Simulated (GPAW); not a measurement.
**N K ELNES/XANES of BN (P6_3mc) from DFT**

How does the N K edge of BN (P6_3mc) move when the bonds are compressed or stretched?

Calculated with GPAW 26.7.0; X-ray absorption from dipole matrix elements to empty bands, plane-wave PAW LDA.

The database entry behind the starting cell has ideal inner coordinates that were not refined, so it need not match the best structure at ambient conditions.

### Step 1. The starting structure

The structure is hexagonal, space group P6_3mc (No. 186). The conventional cell has a = 2.536 Å, b = 2.536 Å, c = 4.199 Å, α = 90.00°, β = 90.00°, γ = 120.00°. Nearest to N lie 4 B at 1.56 to 1.57 Å. Nearest to B lie 4 N at 1.56 to 1.57 Å. Farther neighbours and most contacts between anions are not listed.

Structure file:

```
N B
1.0
     2.53600    0.00000    0.00000
    -1.26800    2.19624    0.00000
     0.00000    0.00000    4.19900
N B
2 2
Cartesian
  0.0000 1.4642 3.6741
  1.2680 0.7321 1.5746
  0.0000 1.4642 2.0995
  1.2680 0.7321 0.0000
```

### Step 2. The field without a hole

The ground state comes first: it tells whether the system has a gap, which decides how the excited electron is treated.

scf.py

```python
import numpy as np
from ase import Atoms
from ase.parallel import parprint, paropen
from gpaw import GPAW, PW, FermiDirac, Mixer, MixerDif, setup_paths
from gpaw.test import gen
setup_paths.insert(0, '.')
gen('N', name='nch1s', xcname='LDA', corehole=(1, 0, 0), write_xml=True)
from gpaw.mpi import world
world.barrier()

atoms = Atoms('N2B2',
    cell=[[2.536, 0, 0],
     [-1.268, 2.19624042, 0],
     [0, 0, 4.199]],
    scaled_positions=[[0.33333333, 0.66666667, 0.875],
     [0.66666667, 0.33333333, 0.375],
     [0.33333333, 0.66666667, 0.5],
     [0.66666667, 0.33333333, 0]],
    pbc=True)
atoms.calc = calc = GPAW(legacy_gpaw=True, mode=PW(500, force_complex_dtype=True), xc='LDA', setups={0: 'nch1s'},
    kpts={'size': (11, 11, 6), 'gamma': True}, occupations=FermiDirac(0.05),
    charge=0, mixer=Mixer(0.1, 5, 50), maxiter=150,
    convergence={'density': 0.0001, 'eigenstates': 1e-6}, txt='scf.txt')
energy = atoms.get_potential_energy() + calc.get_reference_energy()
ef = calc.get_fermi_level()
out = dict(energy=energy, fermi=ef, forces=atoms.get_forces().tolist())
parprint(f'all-electron energy {energy:.4f} eV, Fermi level {ef:.4f} eV')
ev = np.array([[calc.get_eigenvalues(k, s) for k in range(len(calc.get_ibz_k_points()))] for s in range(calc.get_number_of_spins())])
out['homo'], out['lumo'], out['counts'] = ev[ev < ef].max(), ev[ev > ef].min(), sorted(set((ev < ef).sum((0, 2)).tolist()))
out['filled'] = (ev[:, 0] < ef).sum(1).tolist()
import json
with paropen('out.json', 'w') as f:
    json.dump(out, f)
```

Started as:

```bash
$ OMP_NUM_THREADS=1 mpirun -n 4 gpaw python scf.py
```

Numbers of over 12 decimals in the logs are rounded to 6 here.

Log:

```text
Input parameters:
  convergence: {density: 0.0001,
                eigenstates: 1e-06}
  kpts: {gamma: True,
         size: (11, 11, 6)}
  maxiter: 150
  mixer: {backend: pulay,
          beta: 0.1,
          method: separate,
          nmaxold: 5,
          weight: 50}
  mode: {ecut: 500.0,
         force_complex_dtype: True,
         name: pw}
  occupations: {fixmagmom: False,
                name: fermi-dirac,
                width: 0.05}
  setups: {0: nch1s}

Initialize ...

[... PAW data sets ...]

Reference energy: -4266.977455  # eV

Spin-paired calculation

[... convergence settings ...]
Symmetries present (total): 2
  [... symmetry matrices ...]

726 k-points: 11 x 11 x 6 Monkhorst-Pack grid + [0.000000,0.000000,1/12]
204 k-points in the irreducible part of the Brillouin zone
       k-points in crystal coordinates                weights
   0:     0.00000000    0.00000000    0.00000000          1/726
   1:     0.00000000    0.00000000    0.16666667          2/726
   2:     0.00000000    0.00000000    0.33333333          2/726
   3:     0.00000000    0.00000000    0.50000000          1/726
   4:     0.00000000    0.09090909   -0.33333333          2/726
   5:     0.00000000    0.09090909   -0.16666667          2/726
   6:     0.00000000    0.09090909    0.00000000          2/726
   7:     0.00000000    0.09090909    0.16666667          2/726
   8:     0.00000000    0.09090909    0.33333333          2/726
   9:     0.00000000    0.09090909    0.50000000          2/726
          ...
 203:     0.45454545    0.45454545    0.50000000          4/726

Wave functions: Plane wave expansion
  Cutoff energy: 500.000 eV
  Number of coefficients (min, max): 581, 608
  Pulay-stress correction: 0.000000 eV/Ang^3 (de/decut=0.000000)
  Using FFTW library
  Wavefunction extrapolation:
    Improved wavefunction reuse through dual PAW basis

Occupation numbers: Fermi-Dirac:
  width: 0.0500  # eV

Eigensolver
   Davidson(niter=2)

Densities:
  Coarse grid: 14*14*24 grid
  Fine grid: 28*28*48 grid
  Total Charge: 0.000000

Density mixing:
  Method: separate
  Backend: pulay
  Linear mixing parameter: 0.1
  old densities: 5
  Width of damping distribution: 1.1
  Damping of long wavelength oscillations: 50

[... Hamiltonian set-up ...]
Number of atoms: 4
Number of atomic orbitals: 16
Number of bands in calculation: 14
Number of valence electrons: 16
Bands to converge: occupied

... initialized

Initializing position-dependent things.

Density initialized from atomic densities
Creating initial wave functions:
  14 bands from LCAO basis set

        N
        B

          N
          B

Atomic positions and initial magnetic moments

Positions:
   0 N     -0.000000    1.464160    3.674125    ( 0.0000,  0.0000,  0.0000)
   1 N      1.268000    0.732080    1.574625    ( 0.0000,  0.0000,  0.0000)
   2 B     -0.000000    1.464160    2.099500    ( 0.0000,  0.0000,  0.0000)
   3 B      1.268000    0.732080    0.000000    ( 0.0000,  0.0000,  0.0000)

Unit cell:
           periodic     x           y           z      points  spacing
  1. axis:    yes    2.536000    0.000000    0.000000    14     0.1569
  2. axis:    yes   -1.268000    2.196240    0.000000    14     0.1569
  3. axis:    yes    0.000000    0.000000    4.199000    24     0.1750

  Lengths:   2.536000   2.536000   4.199000
  Angles:   90.000000  90.000000 120.000000

Effective grid spacing dv^(1/3) = 0.1707

iter:   1   -39.337628
iter:   2   -38.731442   -1.39  -0.77
iter:   3   -37.707553   -0.83  -0.84
iter:   4   -37.613063   -2.54  -1.23
iter:   5   -37.597930   -2.48  -1.50
iter:   6   -37.602147   -2.52  -1.97
iter:   7   -37.589701   -2.82  -1.94
iter:   8   -37.589734   -4.94  -3.35
iter:   9   -37.589812c  -5.45  -3.23
iter:  10   -37.589718c  -4.86  -2.98
iter:  11   -37.589718c  -6.89c -4.43c

Converged after 11 iterations.

Dipole moment: (-0.000000, 0.000000, 1.959689) |e|*Ang

Energy contributions relative to reference atoms: (reference = -4266.977455)

Kinetic:        +28.413276
Potential:      -25.138023
External:        +0.000000
XC:             -40.730864
Entropy (-ST):   -0.000000
Local:           -0.134106
SIC:             +0.000000
--------------------------
Free energy:    -37.589718
Extrapolated:   -37.589718

Showing only first 2 kpts
 Kpt  Band  Eigenvalues  Occupancy
  0     6     10.20860    2.00000
  0     7     10.20866    2.00000
  0     8     18.46567    0.00000
  0     9     18.46567    0.00000

  1     6     10.01047    2.00000
  1     7     10.01053    2.00000
  1     8     18.66685    0.00000
  1     9     18.66685    0.00000

Fermi level: 11.78225

Gap: 5.105 eV
Transition (v -> c):
  (s=0, k=0, n=7, [0.00, 0.00, 0.00]) -> (s=0, k=160, n=8, [0.36, 0.36, 0.00])
Direct/indirect transitions are different
Direct gap: 8.192 eV
Transition at: (s=0, k=36, n=7, [0.09, 0.00, 0.00])

Forces in eV/Ang:
  0 N     0.00000   -0.00011   -0.03930
  1 N     0.00000    0.00011   -0.03930
  2 B     0.00000   -0.00000    0.05193
  3 B     0.00000    0.00000    0.05193
Scalar-relativistic atomic LDA calculation for N (Nitrogen, Z=7)
Core hole in 1s state (1s occupation: 2.0)
300 radial gridpoints.
|------------------------------------------------|
|------------------------------------------------|
[... the atom generator's iteration count ...]

Energy contributions:
-------------------------
Kinetic:      +53.816217
XC:            -6.142385
Potential:   -101.727472
-------------------------
Total:        -54.053639

state      eigenvalue         ekin         rmax
-----------------------------------------------
1s^2.0 :   -14.019608    21.782698        0.149
2s^2.0 :    -0.676924     2.368146        1.016
2p^3.0 :    -0.265967     1.838177        0.965
-----------------------------------------------
(units: Bohr and Hartree)

Generating PAW setup
Kinetic energy of the core from tauc = 43.592016
Cutoffs:
rc(s)=1.140
rc(p)=1.000
rc(d)=1.090
rc(vbar)=1.120
rc(comp)=1.090
rc(nct)=1.140

Kinetic energy of the core states: 43.565395
Charge: 0.0
Core electrons: 2.0
Valence electrons: 5.0
Pseudo-core charge: 0.013034
Shape function alpha=8.417
Pseudo-electron charge 5.012684
state    eigenvalue         norm
--------------------------------
2s(2) :    -0.676924     1.071713
*s    :     0.323076
2p(3) :    -0.265967     0.952074
*p    :     0.734033
*d    :     0.000000
--------------------------------

Diagonalizing with gridspacing h=0.050

state   all-electron     PAW
-------------------------------
2s:      -0.676924    -0.677975
2p:      -0.265967    -0.268121
*d:                    0.048644
*f:                    0.076426
-------------------------------
all-electron energy -4304.5672 eV, Fermi level 11.7822 eV
```

Elapsed: 12 s, on 4 MPI ranks of Arm Neoverse V1, shared host; peak memory 0.18 GiB; 45 s of CPU time.

The mesh shows a gap of 5.11 eV, so the hole is first treated in a charged cell, without the excited electron.

### Step 3. Supercell without a hole, the energy reference

The photon energy needs a difference of total energies, so the cell and mesh of the coming hole run are first run without a hole.

Changes to scf.py since step 2:

```diff
@@ -10,13 +10,25 @@
 
-atoms = Atoms('N2B2',
-    cell=[[2.536, 0, 0],
-     [-1.268, 2.19624042, 0],
-     [0, 0, 4.199]],
-    scaled_positions=[[0.33333333, 0.66666667, 0.875],
-     [0.66666667, 0.33333333, 0.375],
-     [0.33333333, 0.66666667, 0.5],
-     [0.66666667, 0.33333333, 0]],
+atoms = Atoms('N8B8',
+    cell=[[-1.268, -2.19624042, -4.199],
+     [1.268, 2.19624042, -4.199],
+     [5.072, 0, 0]],
+    scaled_positions=[[0.22916667, 0.89583333, 0.83333333],
+     [0.72916667, 0.39583333, 0.83333333],
+     [0.22916667, 0.89583333, 0.33333333],
+     [0.72916667, 0.39583333, 0.33333333],
+     [0.64583333, 0.97916667, 0.16666667],
+     [0.14583333, 0.47916667, 0.16666667],
+     [0.64583333, 0.97916667, 0.66666667],
+     [0.14583333, 0.47916667, 0.66666667],
+     [0.41666667, 0.08333333, 0.83333333],
+     [0.91666667, 0.58333333, 0.83333333],
+     [0.41666667, 0.08333333, 0.33333333],
+     [0.91666667, 0.58333333, 0.33333333],
+     [0.83333333, 0.16666667, 0.16666667],
+     [0.33333333, 0.66666667, 0.16666667],
+     [0.83333333, 0.16666667, 0.66666667],
+     [0.33333333, 0.66666667, 0.66666667]],
     pbc=True)
 atoms.calc = calc = GPAW(legacy_gpaw=True, mode=PW(500, force_complex_dtype=True), xc='LDA', setups={0: 'nch1s'},
-    kpts={'size': (11, 11, 6), 'gamma': True}, occupations=FermiDirac(0.05),
+    kpts={'size': (5, 5, 5), 'gamma': True}, occupations=FermiDirac(0.02),
     charge=0, mixer=Mixer(0.1, 5, 50), maxiter=150,
```

Log:

```text
Input parameters:
  convergence: {density: 0.0001,
                eigenstates: 1e-06}
  kpts: {gamma: True,
         size: (5, 5, 5)}
  maxiter: 150
  mixer: {backend: pulay,
          beta: 0.1,
          method: separate,
          nmaxold: 5,
          weight: 50}
  mode: {ecut: 500.0,
         force_complex_dtype: True,
         name: pw}
  occupations: {fixmagmom: False,
                name: fermi-dirac,
[...]
2s(2) :    -0.676924     1.071713
*s    :     0.323076
2p(3) :    -0.265967     0.952074
*p    :     0.734033
*d    :     0.000000
--------------------------------

Diagonalizing with gridspacing h=0.050

state   all-electron     PAW
-------------------------------
2s:      -0.676924    -0.677975
2p:      -0.265967    -0.268121
*d:                    0.048644
*f:                    0.076426
-------------------------------
all-electron energy -17218.2757 eV, Fermi level 11.8014 eV
[key lines of the parts left out:]
Converged after 12 iterations.
Dipole moment: (-0.808326, -1.400214, -9.868084) |e|*Ang
Free energy:   -150.365876
Fermi level: 11.80139
```

Wall time 55 s (4 MPI ranks); peak memory 0.29 GiB.

Reference energy: -17218.276 eV with the cores included.

(Continued in part 2 of 4.)

[Banner, clock and machine lines of the logs are left out without a mark of their own.]

[Logs are printed without paths, hosts, clocks, repeated set-up lines and the standing remarks that a program may print on its own settings, such as how far it seeks lower states.]

[Hosts, paths, dates, database ids (printed as entryN), source tags and the programs' standing remarks are cut or masked in the printed files.]

[Lists of maxima count a maximum above −3 eV only where it reaches 4 % of the highest in the window and stands out from its surroundings by 2 % of it (1.5 % where it reaches 55 %); shoulders and weaker maxima are passed over, and of the rest the first, up to two pre-edge ones and the few strongest are named.]
